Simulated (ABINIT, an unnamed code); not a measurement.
# KCl (Pm-3m): bands and cutoff in G0W0 with ABINIT

Wanted: a converged G0W0 gap of KCl (Pm-3m), or an estimate of the limit.

Calculated with ABINIT 10.8.3; LDA and many-body steps on it, plane waves.

Report form: the programs' logs are mostly left out.

**1. Set-up**

Symmetry: Pm-3m, No. 221, cubic system. Conventional cell: a = 3.839 Å, b = 3.839 Å, c = 3.839 Å, α = 90.00°, β = 90.00°, γ = 90.00°. Nearest to K lie 8 Cl at 3.32 Å. Nearest to Cl lie 8 K at 3.32 Å. Farther neighbours and most contacts between anions are not listed.

The cell and positions are those that the Materials Project relaxed with its own functionals (PBE, PBE+U or r2SCAN), kept fixed. This is not the form that KCl usually takes at ambient conditions.

**2. Empty states on the mesh, 4×4×4 mesh, 184 bands**

This step: ABINIT 10.8.3; DFT, LDA, plane waves, norm-conserving pseudopotentials.

The sums over transitions need many empty states on a uniform mesh; this step solves for them.

Contents of run.abi:

```
acell 3*1.0 Angstrom
rprim 
  3.839196000000 0.000000000000 0.000000000000
  0.000000000000 3.839196000000 0.000000000000
  0.000000000000 0.000000000000 3.839196000000
ntypat 2
znucl 19 17
natom 2
typat 1 2
xred 
  0.000000000000 0.000000000000 0.000000000000
  0.500000000000 0.500000000000 0.500000000000
pp_dirpath "pseudos"
pseudos "K.upf, Cl.upf"
ecut 32
ngkpt 4 4 4
nshiftk 1
shiftk 0 0 0
kptopt 1
chksymbreak 0
irdden 1
istwfk *1
nband 184
prtvol 0
optdriver 6
gwr_task "HDIAGO"
paral_kgb 0
occopt 1
indata_prefix "in"
outdata_prefix "out"
tmpdata_prefix "tmp"
```

Run with:

```console
> OMP_NUM_THREADS=1 mpirun -n 4 abinit run.abi > log
```

It took 80 s on 4 MPI ranks of Arm Neoverse V1, shared host; peak memory 2.6 GiB.

Numbers from this step:

```yaml
gap: 4.364 eV
k_of_the_valence_top: 0.5, 0.5, 0
k_of_the_conduction_bottom: 0, 0, 0
least_direct_gap: 4.575 eV
k_points_computed: 10
lowest_point_of_the_top_converged_band_above_the_valence_top: 109.9681 eV
```

On this mesh the gap is 4.364 eV.

The density comes from a self-consistent run that is not shown.

**3. Screening, 4×4×4 mesh, 29 bands, screening to 76.2 eV**

The RPA dielectric matrix is built and inverted for each q.

This step: RPA screening on LDA, plane waves, norm-conserving pseudopotentials.

Changes to run.abi since step 2:

```diff
@@ -20,10 +20,11 @@
 chksymbreak 0
-irdden 1
 istwfk *1
-nband 184
-prtvol 0
-optdriver 6
-gwr_task "HDIAGO"
-paral_kgb 0
 occopt 1
+irdwfk 1
+optdriver 3
+nband 29
+ecuteps 2.8
+inclvkb 2
+awtr 1
+symchi 1
 indata_prefix "in"
```

The job ended after 5.8 s (4 MPI ranks; peak memory 0.45 GiB; 23 s of CPU time).

Numbers from this step:

```yaml
eps_infinity_with_local_fields_on_this_mesh_along_the_program_s_q_direction: 2.522
the_same_without_local_fields: 2.975
plasma_frequency: 19.75 eV
plane_waves_in_the_screening_matrix: 81
```

Local fields lower ε∞ by 15 %. On a Γ-centred mesh this coarse the value itself is usually too large, while a short band sum pulls it down.

**4. 29 bands, 76.2 eV**

The self-energy is evaluated for the states that the input lists, and the levels follow from it, in one-shot runs by the linearised quasiparticle equation.

This step: G0W0 on LDA, plane waves, norm-conserving pseudopotentials.

Changes to run.abi since step 3:

```diff
@@ -23,8 +23,17 @@
 irdwfk 1
-optdriver 3
+optdriver 4
 nband 29
+gwcalctyp 0
+ecutsigx 32
+symsigma 1
+nkptgw 2
+kptgw 
+  0.5000000000 0.5000000000 0.0000000000
+  0.0000000000 0.0000000000 0.0000000000
+bdgw 
+  6 10
+  6 11
 ecuteps 2.8
-inclvkb 2
-awtr 1
-symchi 1
+irdscr 1
+ppmodel 1
 indata_prefix "in"
```

Elapsed: 3.3 s, on 4 MPI ranks; peak memory 0.55 GiB; 13 s of CPU time.

Numbers from this step:

```yaml
g0w0_gap_on_the_points_computed: 7.324 eV
starting_gap_on_the_mesh: 4.364 eV
k_of_the_valence_top: 0.5, 0.5, 0
k_of_the_conduction_bottom: 0, 0, 0
z_at_the_valence_top: 0.81
z_at_the_conduction_bottom: 0.868
least_direct_g0w0_gap_on_the_computed_points: 7.570 eV
```

The gap on the mesh goes from 4.36 eV to 7.32 eV, a correction of +2.96 eV.

**5. Screening, 4×4×4 mesh, 76 bands, screening to 141.5 eV**

This step: RPA screening on LDA, plane waves, norm-conserving pseudopotentials.

Changes to run.abi since step 4:

```diff
@@ -23,17 +23,8 @@
 irdwfk 1
-optdriver 4
-nband 29
-gwcalctyp 0
-ecutsigx 32
-symsigma 1
-nkptgw 2
-kptgw 
-  0.5000000000 0.5000000000 0.0000000000
-  0.0000000000 0.0000000000 0.0000000000
-bdgw 
-  6 10
-  6 11
-ecuteps 2.8
-irdscr 1
-ppmodel 1
+optdriver 3
+nband 76
+ecuteps 5.2
+inclvkb 2
+awtr 1
+symchi 1
 indata_prefix "in"
```

It took 14 s on 4 MPI ranks; peak memory 0.61 GiB; 55 s of CPU time.

Numbers from this step:

| Property | Result |
| --- | --- |
| ε∞ with local fields, on this mesh, along the program's q direction | 2.533 |
| the same without local fields | 2.983 |
| plasma frequency | 19.75 eV |
| plane waves in the screening matrix | 203 |

**6. 76 bands, 141.5 eV**

This step: G0W0 on LDA, plane waves, norm-conserving pseudopotentials.

Changes to run.abi since step 5:

```diff
@@ -23,8 +23,17 @@
 irdwfk 1
-optdriver 3
+optdriver 4
 nband 76
+gwcalctyp 0
+ecutsigx 32
+symsigma 1
+nkptgw 2
+kptgw 
+  0.5000000000 0.5000000000 0.0000000000
+  0.0000000000 0.0000000000 0.0000000000
+bdgw 
+  6 10
+  6 11
 ecuteps 5.2
-inclvkb 2
-awtr 1
-symchi 1
+irdscr 1
+ppmodel 1
 indata_prefix "in"
```

It took 8.5 s on 4 MPI ranks; peak memory 0.65 GiB; 34 s of CPU time.

This step gave:

```
G0W0 gap on the points computed              : 7.406 eV
starting gap on the mesh                     : 4.364 eV
k of the valence top                         : 0.5, 0.5, 0
k of the conduction bottom                   : 0, 0, 0
Z at the valence top                         : 0.801
Z at the conduction bottom                   : 0.86
least direct G0W0 gap on the computed points : 7.637 eV
```

Against G0W0 in ABINIT (4×4×4 mesh, 29 bands, screening to 76.2 eV, Godby-Needs plasmon pole), the gap moves by +0.082 eV.

**7. Screening, 4×4×4 mesh, 176 bands, screening to 217.7 eV**

This step: RPA screening on LDA, plane waves, norm-conserving pseudopotentials.

Changes to run.abi since step 6:

```diff
@@ -23,17 +23,8 @@
 irdwfk 1
-optdriver 4
-nband 76
-gwcalctyp 0
-ecutsigx 32
-symsigma 1
-nkptgw 2
-kptgw 
-  0.5000000000 0.5000000000 0.0000000000
-  0.0000000000 0.0000000000 0.0000000000
-bdgw 
-  6 10
-  6 11
-ecuteps 5.2
-irdscr 1
-ppmodel 1
+optdriver 3
+nband 176
+ecuteps 8
+inclvkb 2
+awtr 1
+symchi 1
 indata_prefix "in"
```

It took 70 s on 4 MPI ranks; peak memory 1.1 GiB; 4.7 min of CPU time.

Numbers from this step:

| Item | Value |
| --- | --- |
| ε∞ with local fields, on this mesh, along the program's q direction | 2.534 |
| the same without local fields | 2.986 |
| plasma frequency | 19.75 eV |
| plane waves in the screening matrix | 437 |

**8. 176 bands, 217.7 eV**

This step: G0W0 on LDA, plane waves, norm-conserving pseudopotentials.

Changes to run.abi since step 7:

```diff
@@ -23,8 +23,17 @@
 irdwfk 1
-optdriver 3
+optdriver 4
 nband 176
+gwcalctyp 0
+ecutsigx 32
+symsigma 1
+nkptgw 2
+kptgw 
+  0.5000000000 0.5000000000 0.0000000000
+  0.0000000000 0.0000000000 0.0000000000
+bdgw 
+  6 10
+  6 11
 ecuteps 8
-inclvkb 2
-awtr 1
-symchi 1
+irdscr 1
+ppmodel 1
 indata_prefix "in"
```

The job ended after 61 s (4 MPI ranks; peak memory 1.4 GiB).

This step gave:

- G0W0 gap on the points computed: 7.545 eV
- starting gap on the mesh: 4.364 eV
- k of the valence top: 0.5, 0.5, 0
- k of the conduction bottom: 0, 0, 0
- least direct G0W0 gap on the computed points: 7.767 eV

Against G0W0 in ABINIT (4×4×4 mesh, 76 bands, screening to 141.5 eV, Godby-Needs plasmon pole), the gap moves by +0.139 eV.

**9. Side by side**

Times are wall times on 4 MPI ranks of Arm Neoverse V1, shared host, good to a factor of about two. A run's time includes the screening step that it read.

```csv
run,mesh,bands,screening cutoff (eV),DFT gap (eV),gap on the mesh (eV),direct (eV),ε∞ used,time
"29 bands, 76.2 eV",4×4×4,29,76.2,4.364,7.324,7.570,2.52,9.1 s
"76 bands, 141.5 eV",4×4×4,76,141.5,4.364,7.406,7.637,2.53,22 s
"176 bands, 217.7 eV",4×4×4,176,217.7,4.364,7.545,7.767,2.53,2.2 min
```

**10. Outcome**

| Item | Value |
| --- | --- |
| 29 bands, 76.2 eV | 7.324 eV |
| 76 bands, 141.5 eV | 7.406 eV |
| 176 bands, 217.7 eV | 7.545 eV |
| known limits | not at the basis limit; coarse k mesh |

**Reading.** From the first rung to the last the gap moves by +0.22 eV for 14 times the time. The steps are not yet shrinking, so no limit is drawn. In the G0W0 runs levels were corrected at 2 k points alone, so a gap called «on the mesh» is the least over those, and an edge elsewhere would be missed. The 4×4×4 mesh is coarse for this cell, which bears on the long-range parts of exchange and screening.

[Paths, hosts, dates, memory and timing lines, banners, echoed tables and standing remarks are left out of the program output.]

[Logs are printed without paths, hosts, clocks, repeated set-up lines and the standing remarks that a program may print on its own settings, such as how far it seeks lower states.]

[Runs of the session that timed out or met a known fault of the program may be left out.]

[Hosts, paths, dates, database ids (printed as entryN), source tags and the programs' standing remarks are cut or masked in the printed files.]

[G0W0 gaps are taken among the corrected bands and points alone; a level outside them can change the order at an edge.]

[Where the unnamed code stands beside ABINIT at settings called matched, ABINIT's density can come from a denser mesh and the files from another edition; pairs whose starting gaps differed by over 0.03 eV were left out, so agreement reads better than it is.]
